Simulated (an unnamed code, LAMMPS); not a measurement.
# A vacancy of O at several sites of amorphous 50SiO2-50GeO2 (mol %) (96 atoms)

At which site of amorphous 50SiO2-50GeO2 (mol %) (96 atoms) does a vacancy of O cost least, and what about the site decides it?

Program: the unnamed code. Level of theory: Kohn-Sham DFT, PBE, PAW (set soft_2), plane waves. Results are calculated unless marked as measured.

## Step 1: Starting point

The cell holds 96 atoms: 16 Si, 16 Ge and 64 O. Its edges and angles: a = 11.415 Å, b = 11.415 Å, c = 11.415 Å, α = 90.0°, β = 90.0°, γ = 90.0°. 96 atoms (16 Si, 16 Ge, 64 O) placed at random at 2.94 g/cm³, melted at 5000 K for 10 ps at fixed volume with the Morse and Coulomb pair potential with partial charges (Pedone, Malavasi, Menziani, Cormack and Segre, J. Phys. Chem. B 110, 11780 (2006)). Quenched from 5000 K to 300 K at 50 K/ps and fixed volume, held 5 ps, then minimised at fixed cell.

Limits known from the start: The quench rate of 50 K/ps is many orders above laboratory rates, so the cell is likely richer in defects and strain than a real sample. The starting topology of bonds comes from the classical model, and needn't be the one that DFT or experiment would give. The Brillouin zone is sampled at Γ only, in a cell whose shortest periodic width is 11 Å.

## Step 2: Single point at the start

The forces at the start show how far the geometry lies from a minimum of this functional.

The input, input.yaml:

```yaml
crystal:
  lattice:
    - [11.4145, 0.0, 0.0]
    - [0.0, 11.4145, 0.0]
    - [0.0, 0.0, 11.4145]
  atoms:
    - { symbol: Si, position: [0.26329, 0.67066, 0.35068] }
    - { symbol: Si, position: [0.66244, 0.16378, 0.86028] }
    - { symbol: Si, position: [0.18977, 0.67998, 0.91017] }
    - { symbol: Si, position: [0.95795, 0.63658, 0.07412] }
    - { symbol: Si, position: [0.86623, 0.1699, 0.68947] }
    - { symbol: Si, position: [0.10682, 0.83736, 0.70521] }
    - { symbol: Si, position: [0.90034, 0.28502, 0.44358] }
    - { symbol: Si, position: [0.67545, 0.97351, 0.19557] }
    - { symbol: Si, position: [0.4126, 0.02682, 0.16393] }
    - { symbol: Si, position: [0.94911, 0.60897, 0.6771] }
    - { symbol: Si, position: [0.7666, 0.62631, 0.88475] }
    - { symbol: Si, position: [0.89679, 0.81832, 0.28008] }
    - { symbol: Si, position: [0.0158, 0.9842, 0.05012] }
    - { symbol: Si, position: [0.99955, 0.0593, 0.30577] }
    - { symbol: Si, position: [0.23801, 0.81588, 0.12397] }
    - { symbol: Si, position: [0.63296, 0.32691, 0.35409] }
    - { symbol: Ge, position: [0.10677, 0.0905, 0.82315] }
    - { symbol: Ge, position: [0.75653, 0.90352, 0.94487] }
    - { symbol: Ge, position: [0.12244, 0.43178, 0.81607] }
    - { symbol: Ge, position: [0.48492, 0.12744, 0.50555] }
    - { symbol: Ge, position: [0.78561, 0.69443, 0.47859] }
    - { symbol: Ge, position: [0.52706, 0.57656, 0.44584] }
    - { symbol: Ge, position: [0.16532, 0.42242, 0.44103] }
    - { symbol: Ge, position: [0.21791, 0.21596, 0.24904] }
    - { symbol: Ge, position: [0.40247, 0.06512, 0.87512] }
    - { symbol: Ge, position: [0.30359, 0.89713, 0.51435] }
    - { symbol: Ge, position: [0.74047, 0.24363, 0.12109] }
    - { symbol: Ge, position: [0.33739, 0.33604, 0.67089] }
    - { symbol: Ge, position: [0.52494, 0.54515, 0.75129] }
    - { symbol: Ge, position: [0.7066, 0.94628, 0.61305] }
    - { symbol: Ge, position: [0.01379, 0.36501, 0.08231] }
    - { symbol: Ge, position: [0.47675, 0.81746, 0.73537] }
    - { symbol: O, position: [0.4643, 0.67871, 0.78809] }
    - { symbol: O, position: [0.88394, 0.24912, 0.57722] }
    - { symbol: O, position: [0.71234, 0.02898, 0.87451] }
    - { symbol: O, position: [0.02021, 0.36624, 0.43568] }
    - { symbol: O, position: [0.26763, 0.74618, 0.00452] }
    - { symbol: O, position: [0.72977, 0.10284, 0.17844] }
    - { symbol: O, position: [0.25997, 0.79363, 0.41756] }
    - { symbol: O, position: [0.53791, 0.99786, 0.22625] }
    - { symbol: O, position: [0.97942, 0.92158, 0.33479] }
    - { symbol: O, position: [0.654, 0.55405, 0.83469] }
    - { symbol: O, position: [0.37516, 0.02438, 0.47395] }
    - { symbol: O, position: [0.1848, 0.758, 0.79431] }
    - { symbol: O, position: [0.85702, 0.59977, 0.57179] }
    - { symbol: O, position: [0.86885, 0.61182, 0.79081] }
    - { symbol: O, position: [0.88164, 0.71584, 0.36836] }
    - { symbol: O, position: [0.42502, 0.92836, 0.81955] }
    - { symbol: O, position: [0.12237, 0.89628, 0.08989] }
    - { symbol: O, position: [0.00477, 0.51267, 0.1261] }
    - { symbol: O, position: [0.181, 0.56606, 0.39731] }
    - { symbol: O, position: [0.42287, 0.05547, 0.02428] }
    - { symbol: O, position: [0.7416, 0.76537, 0.89308] }
    - { symbol: O, position: [0.39912, 0.6235, 0.37916] }
    - { symbol: O, position: [0.76667, 0.8328, 0.53605] }
    - { symbol: O, position: [0.67281, 0.91258, 0.06893] }
    - { symbol: O, position: [0.01379, 0.73795, 0.66349] }
    - { symbol: O, position: [0.18315, 0.90162, 0.60566] }
    - { symbol: O, position: [0.87921, 0.30172, 0.11076] }
    - { symbol: O, position: [0.77314, 0.3292, 0.39862] }
    - { symbol: O, position: [0.33262, 0.90952, 0.16777] }
    - { symbol: O, position: [0.07107, 0.08291, 0.96858] }
    - { symbol: O, position: [0.76982, 0.89108, 0.26426] }
    - { symbol: O, position: [0.34149, 0.13928, 0.21214] }
    - { symbol: O, position: [0.04295, 0.50557, 0.70714] }
    - { symbol: O, position: [0.56129, 0.21663, 0.40912] }
    - { symbol: O, position: [0.05636, 0.67502, 0.97547] }
    - { symbol: O, position: [0.82086, 0.03945, 0.64967] }
    - { symbol: O, position: [0.04251, 0.38116, 0.93324] }
    - { symbol: O, position: [0.61814, 0.86206, 0.70414] }
    - { symbol: O, position: [0.64986, 0.31775, 0.21502] }
    - { symbol: O, position: [0.56434, 0.44008, 0.39567] }
    - { symbol: O, position: [0.83416, 0.60178, 0.00856] }
    - { symbol: O, position: [0.97308, 0.04819, 0.16698] }
    - { symbol: O, position: [0.7539, 0.21623, 0.76567] }
    - { symbol: O, position: [0.2058, 0.546, 0.87433] }
    - { symbol: O, position: [0.92725, 0.16042, 0.37245] }
    - { symbol: O, position: [0.53487, 0.56726, 0.59889] }
    [... 12 atom lines left out ...]
    - { symbol: O, position: [0.40972, 0.22197, 0.60148] }
    - { symbol: O, position: [0.4062, 0.82833, 0.60268] }
    - { symbol: O, position: [0.9346, 0.74724, 0.16119] }
    - { symbol: O, position: [0.52419, 0.14909, 0.83234] }
    - { symbol: O, position: [0.23616, 0.32652, 0.34723] }
    - { symbol: O, position: [0.68378, 0.22701, 0.98266] }
kpoints:
  mp_grid: { grid: [1, 1, 1] }
hamiltonian:
  xc: pbe
scf:
  occupations: { method: fermi_dirac, width: 0.025 }
output:
  forces: true
```

Launch:

```sh
> dft run input.yaml --threads 4 --pin off --max-ram 8192MiB --backend cpu --events-out ev --progress --plain --runs-dir out
```

Numbers of over 12 decimals in the logs are rounded to 6 here.

What it wrote:

```text
[...]
Pseudopotentials: kind: paw
Pseudopotential: Si, paw, valence charge 4, recommended cutoff 420 eV (normal), Si.paw
Pseudopotential: Ge, paw, valence charge 14, recommended cutoff 420 eV (normal), Ge.paw
Pseudopotential: O, paw, valence charge 6, recommended cutoff 420 eV (normal), O.paw
[... 5 lines on functional and potentials left out ...]
Crystal: 96 atoms, lattice volume = 1487.204 Å³
Basis set: ecut = 420 eV, 28991 PW (Γ), exchange–correlation on 160×160×160 points (8 copies of the dense FFT grid, shifted against one another)
Bands: 432, of which v1, the nominal top of the filled ones, is band 336 counted from 1 (335 counted from 0)
Symmetry: 1 space group operations
Space group: P1 (ITA 1), of the structure as read, at distance tolerance 1.1e-4 Å
k-points: 1
[... 7 lines on functional and potentials left out ...]
Initial density: superposition of atomic densities (neutral atoms: chi_scale 0, normalization atom), corrected by the library's trained network
Initial wavefunctions: pseudopotential atomic-orbital guess
[...]
SCF iter   1: F=—  HF=-115243.619677 eV  |F-HF|=—  |Δ(HF+E_count)|=         —  Δρ=2.67e-3  dr2=1.56e-1  ethr=1.77e-3  ⟨swp⟩=5.0  Hψ=1660  notcnv=0  defer=81
preconditioner: auto → Resta (q_TF=auto, 2.390 Å⁻¹)  ε∞=2.7  [insulator: Δε(μ)=2.667 eV  Ē_g=19.358 eV  σ=0.025 eV  W_gap=1.00  n_scr=340 (ndim 8)  ℏωp=25.0 eV  f_vac=0.264  D(μ)=0.00/eV (n_scr^D=0)  ε∞_Penn≈2.7  vacuum switching on, ρ_ref=2.7e-2 e/Å³]
SCF iter   2: F=—  HF=-115243.619625 eV  |F-HF|=—  |Δ(HF+E_count)|=   5.21e-5  Δρ=1.46e-3  dr2=2.39e-2  ethr=2.32e-5  ⟨swp⟩=2.0  Hψ=676  notcnv=0  defer=89
SCF iter   3: F=—  HF=-115243.619186 eV  |F-HF|=—  |Δ(HF+E_count)|=   4.39e-4  Δρ=5.85e-4  dr2=4.50e-3  ethr=3.56e-6  ⟨swp⟩=2.0  Hψ=606  notcnv=0  defer=46
automatic band count: iteration 3 solves 389 bands in place of 432: the levels show a gap, and the empty bands left out lie too high to hold charge; the band table lists the bands solved (type scf.n_extra_bands for more)
SCF iter   4: F=—  HF=-115243.619668 eV  |F-HF|=—  |Δ(HF+E_count)|=   4.82e-4  Δρ=1.86e-4  dr2=3.73e-4  ethr=6.70e-7  ⟨swp⟩=2.0  Hψ=538  notcnv=0  defer=46
SCF iter   5: F=—  HF=-115243.619856 eV  |F-HF|=—  |Δ(HF+E_count)|=   1.88e-4  Δρ=9.89e-5  dr2=1.07e-4  ethr=5.55e-8  ⟨swp⟩=2.0  Hψ=598  notcnv=0  defer=46
SCF iter   6: F=—  HF=-115243.619838 eV  |F-HF|=—  |Δ(HF+E_count)|=   1.76e-5  Δρ=2.02e-5  dr2=4.29e-6  ethr=1.60e-8  ⟨swp⟩=2.0  Hψ=599  notcnv=0  defer=46
SCF iter   7: F=—  HF=-115243.619834 eV  |F-HF|=—  |Δ(HF+E_count)|=   4.01e-6  Δρ=8.76e-6  dr2=6.97e-7  ethr=6.38e-10  ⟨swp⟩=2.0  Hψ=678  notcnv=0  defer=46
SCF iter   8: F=—  HF=-115243.619835 eV  |F-HF|=—  |Δ(HF+E_count)|=   4.77e-7  Δρ=4.14e-6  dr2=1.94e-7  ethr=1.04e-10  ⟨swp⟩=2.0  Hψ=679  notcnv=0  defer=46
SCF iter   9: F=-115243.619835 eV  HF=-115243.619835 eV  |F-HF|=2.23e-9  |Δ(HF+E_count)|=  4.37e-10  Δρ=8.73e-7  dr2=8.27e-9  ethr=1.49e-11  ⟨swp⟩=4.0  Hψ=1239  notcnv=0
SCF 1 converged in 9 iterations: F = -115243.619835 eV  dr2 = 8.27e-9
[...]
SCF converged after 9 iterations
Free energy (F): -115243.619835 eV
Harris-Foulkes:  -115243.619835 eV  (|F-HF|=2.23e-9)
Internal energy: -115243.619835 eV  (E = F + TS)
E sigma→0 (E₀):  -115243.619835 eV
Fermi energy:    3.505169 eV
--- Per-component energies (eV) ---
[...]
Σ components = -115243.619835   (vs F -115243.619835, Δ=0.00e0)
--- Forces (eV/Å), atoms counted from 1 ---
  atom   1  Si     1.71350902     0.05411709     0.45862352
  atom   2  Si     0.91506309    -2.29584722     0.74298389
  atom   3  Si    -3.31239360     0.12959006     0.51638327
  atom   4  Si     0.58366237    -0.04827049    -1.86872228
[...]
atom  96  O     -0.64276876     1.43746828     0.00880237
  max |Σ_I F_I| component: 1.26e-4 eV/Å
```

Run time: 11 s. Hardware: 4 threads of Intel Xeon at 2.60GHz (Ice Lake), shared host; peak memory 2.1 GiB.

The column dr2 measures how far the density is from self-consistency, as an energy; F and HF (Harris–Foulkes) agree once it is small.

The r.m.s. force at the start is 0.86 eV/Å.

## Step 3: Relaxation

With the cell held, the atoms are moved downhill towards a nearby minimum.

The input, input.yaml:

```yaml
crystal:
  lattice:
    - [11.4145, 0.0, 0.0]
    - [0.0, 11.4145, 0.0]
    - [0.0, 0.0, 11.4145]
  atoms:
    [... the 96 atom lines of step 2 ...]
kpoints:
  mp_grid: { grid: [1, 1, 1] }
hamiltonian:
  xc: pbe
scf:
  occupations: { method: fermi_dirac, width: 0.025 }
output:
  forces: true
relax:
  f_tol: 0.05
  max_steps: 150
```

What it wrote:

```text
[...]
Crystal: 96 atoms, lattice volume = 1487.204 Å³
Basis set: ecut = 420 eV, 28991 PW (Γ), exchange–correlation on 160×160×160 points (8 copies of the dense FFT grid, shifted against one another)
Bands: 432, of which v1, the nominal top of the filled ones, is band 336 counted from 1 (335 counted from 0)
Symmetry: 1 space group operations
[...]
k-points: 1
[...]
SCF iter   1: F=—  HF=-115243.619677 eV  |F-HF|=—  |Δ(HF+E_count)|=         —  Δρ=2.67e-3  dr2=1.56e-1  ethr=1.77e-3  ⟨swp⟩=5.0  Hψ=1660  notcnv=0  defer=81
[...]
SCF iter   5: F=—  HF=-115243.619843 eV  |F-HF|=—  |Δ(HF+E_count)|=   1.76e-4  Δρ=9.91e-5  dr2=1.08e-4  ethr=5.56e-8  ⟨swp⟩=2.0  Hψ=598  notcnv=0  defer=89
SCF iter   6: F=-115243.619833 eV  HF=-115243.619833 eV  |F-HF|=8.05e-8  |Δ(HF+E_count)|=   9.60e-6  Δρ=2.02e-5  dr2=4.32e-6  ethr=9.30e-9  ⟨swp⟩=2.0  Hψ=1350  notcnv=0
SCF 1 converged in 6 iterations: F = -115243.619833 eV  dr2 = 4.32e-6
[...]
relax step   1: F+E_penalty+E_count = -115243.61983305 eV  Δ(F+E_penalty+E_count) = +0.000e0 eV  max|allowed force component| = 3.312e0 eV/Å  Δτ_max = 0.0000 Å  (6 SCF iters, dr2 threshold 6.25e-5 eV, accepted)
[...]
relax step   2: F+E_penalty+E_count = -115246.54628922 eV  Δ(F+E_penalty+E_count) = -2.926e0 eV  max|allowed force component| = 2.556e0 eV/Å  Δτ_max = 0.1401 Å  (6 SCF iters, dr2 threshold 1.00e-4 eV, accepted)
[...]
relax step   3: F+E_penalty+E_count = -115249.48293864 eV  Δ(F+E_penalty+E_count) = -2.937e0 eV  max|allowed force component| = 7.704e-1 eV/Å  Δτ_max = 0.1949 Å  (6 SCF iters, dr2 threshold 1.00e-4 eV, accepted)
relax step   4: F+E_penalty+E_count = -115249.95789447 eV  Δ(F+E_penalty+E_count) = -4.750e-1 eV  max|allowed force component| = 2.205e-1 eV/Å  Δτ_max = 0.2000 Å  (7 SCF iters, dr2 threshold 5.39e-5 eV, accepted)
relax step   5: F+E_penalty+E_count = -115250.13923073 eV  Δ(F+E_penalty+E_count) = -1.813e-1 eV  max|allowed force component| = 1.364e-1 eV/Å  Δτ_max = 0.2000 Å  (8 SCF iters, dr2 threshold 3.98e-6 eV, accepted)
relax step   6: F+E_penalty+E_count = -115250.22509646 eV  Δ(F+E_penalty+E_count) = -8.587e-2 eV  max|allowed force component| = 1.690e-1 eV/Å  Δτ_max = 0.2000 Å  (9 SCF iters, accepted)
relax step   7: F+E_penalty+E_count = -115250.26370894 eV  Δ(F+E_penalty+E_count) = -3.861e-2 eV  max|allowed force component| = 1.168e-1 eV/Å  Δτ_max = 0.2000 Å  (6 SCF iters, dr2 threshold 1.09e-5 eV, accepted)
relax step   8: F+E_penalty+E_count = -115250.16055125 eV  Δ(F+E_penalty+E_count) = +1.032e-1 eV  max|allowed force component| = 4.383e-1 eV/Å  Δτ_max = 0.1975 Å  (7 SCF iters, dr2 threshold 6.50e-6 eV, rejected (line search))
relax step   9: F+E_penalty+E_count = -115250.27741064 eV  Δ(F+E_penalty+E_count) = -1.370e-2 eV  max|allowed force component| = 2.913e-2 eV/Å  Δτ_max = 0.0988 Å  (9 SCF iters, accepted)
relax step  10: F+E_penalty+E_count = -115250.27793906 eV  Δ(F+E_penalty+E_count) = -5.284e-4 eV  max|allowed force component| = 6.271e-2 eV/Å  Δτ_max = 0.0598 Å  (8 SCF iters, accepted)
[...]
relax step  11: F+E_penalty+E_count = -115250.27989543 eV  Δ(F+E_penalty+E_count) = -1.956e-3 eV  max|allowed force component| = 3.813e-2 eV/Å  Δτ_max = 0.0475 Å  (8 SCF iters, accepted)
SCF converged after 8 iterations
Free energy (F): -115250.279895 eV
[...]
Internal energy: -115250.279895 eV  (E = F + TS)
E sigma→0 (E₀):  -115250.279895 eV
Fermi energy:    3.315318 eV
[...]
Σ components = -115250.279895   (vs F -115250.279895, Δ=0.00e0)
--- Forces (eV/Å), atoms counted from 1 ---
  atom   1  Si     0.01268777    -0.01053504     0.01611018
  atom   2  Si    -0.00977718     0.00648800    -0.01145708
  atom   3  Si     0.00115992    -0.00627492     0.00892968
  atom   4  Si     0.00050964    -0.01954882     0.00339936
[...]
atom  96  O      0.00091432     0.00222499     0.01406626
  max |Σ_I F_I| component: 5.02e-5 eV/Å
--- Relaxed structure (11 steps of the walk, 10 accepted, 0 SCFs on fresh bases) ---
  F+E_penalty+E_count = -115250.27989543 eV   max|allowed force component| = 3.813e-2 eV/Å
  atoms:
    - { symbol: Si, position: [0.275921, 0.667158, 0.352335] }
    - { symbol: Si, position: [0.671419, 0.152812, 0.863531] }
    - { symbol: Si, position: [0.175303, 0.679441, 0.917833] }
    - { symbol: Si, position: [0.947002, 0.632476, 0.069890] }
[...]
- { symbol: O, position: [0.679548, 0.223293, 0.988061] }
```

Run time: 90 s. Hardware: 4 threads; peak memory 2.1 GiB; 5.6 min of CPU time.

The relaxation converged after 11 steps, 6.66 eV below its start, with a largest force component of 0.038 eV/Å.

(Continued in part 2 of 3.)

[Logs are printed without paths, hosts, clocks, repeated set-up lines and the standing remarks that a program may print on its own settings, such as how far it seeks lower states.]

[Hosts, paths, dates, database ids (printed as entryN), source tags and the programs' standing remarks are cut or masked in the printed files.]
